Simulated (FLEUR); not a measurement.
Computed results, one entry a study.

## TmRh2: which magnetic order is lowest

Symmetry: Fd-3m, No. 227, cubic system. The conventional cell has a = 7.416 Å, b = 7.416 Å, c = 7.416 Å, α = 90.00°, β = 90.00°, γ = 90.00°. Tm has 12 Rh at 3.07 Å and 4 Tm at 3.21 Å nearest. Nearest to Rh lie 6 Rh at 2.62 Å and 6 Tm at 3.07 Å. Farther neighbours are not listed.

```xyz
6
Lattice="0.0000 3.7080 3.7080 3.7080 0.0000 3.7080 3.7080 3.7080 0.0000" Properties=species:S:1:pos:R:3 pbc="T T T"
Tm    0.0000    0.0000    0.0000
Tm    1.8540    1.8540    1.8540
Rh    4.6350    4.6350    4.6350
Rh    4.6350    2.7810    2.7810
Rh    2.7810    2.7810    4.6350
Rh    2.7810    4.6350    2.7810
```

* method: PBE with U = 6.7 eV, J = 0.7 eV on Tm f; all-electron FLAPW, Dirac cores, scalar-relativistic bands (and 1 further level or step)
* program: FLEUR MaX-R8.1
* settings of one run: kmax 3.6 1/bohr, gmax 10.8 1/bohr, muffin tin radii Tm: 2.8, Rh: 2.42 bohr, lmax Tm: [10, 8], Rh: [10, 8], hist occupations, smearing width 0.03 eV, mixer Anderson, mixing 0.05, max iterations 130, stop 0.0001 me/bohr³, collinear spin, 6×6×6 k-mesh, double counting FLL, mesh matched on, seeded occupations whole cubic f orbitals, Hund's first rule, starting moments 2 2 0 0 0 0 μB
* cost: 4 runs, 35 min in all on 4 MPI ranks of Arm Neoverse V1, shared host (the runs of this entry)
* notes: The run is spin-polarised, with a total moment of 3.44 μB a cell. Known weakness: open f shell state may not be lowest. The f shell was seeded by Hund’s rules, so the run need not end in the lowest state; crystal-field states that mix several m can carry less. Only 2 starts were tried; other patterns of signs, canted and longer-period orders were not.
* lowest state found: ferromagnetic (initial ferro ++)
* largest site spin moment: 1.51 μB
* next finished state: antiferromagnetic, 16.8 meV a seeded atom higher
* orbital moment on the atom of largest spin, along its spin (spin–orbit run): 4.04 μB
* spin plus orbital moment: Tm 5.75 μB

The lowest state found is ferromagnetic, reached from the start ferro ++, with moments up to 1.51 μB. The next finished state costs 17 meV a seeded atom.

[Logs and program files are shortened in this print: banners, set-up blocks, solver, clock and traceback lines can be left out without a mark of their own.]

[Logs are printed without paths, hosts, clocks, repeated set-up lines and the standing remarks that a program may print on its own settings, such as how far it seeks lower states.]

[Hosts, paths, dates, database ids (printed as entryN), source tags and the programs' standing remarks are cut or masked in the printed files.]

[Where a cell is said to come from a database of computed structures, the database is the Materials Project.]
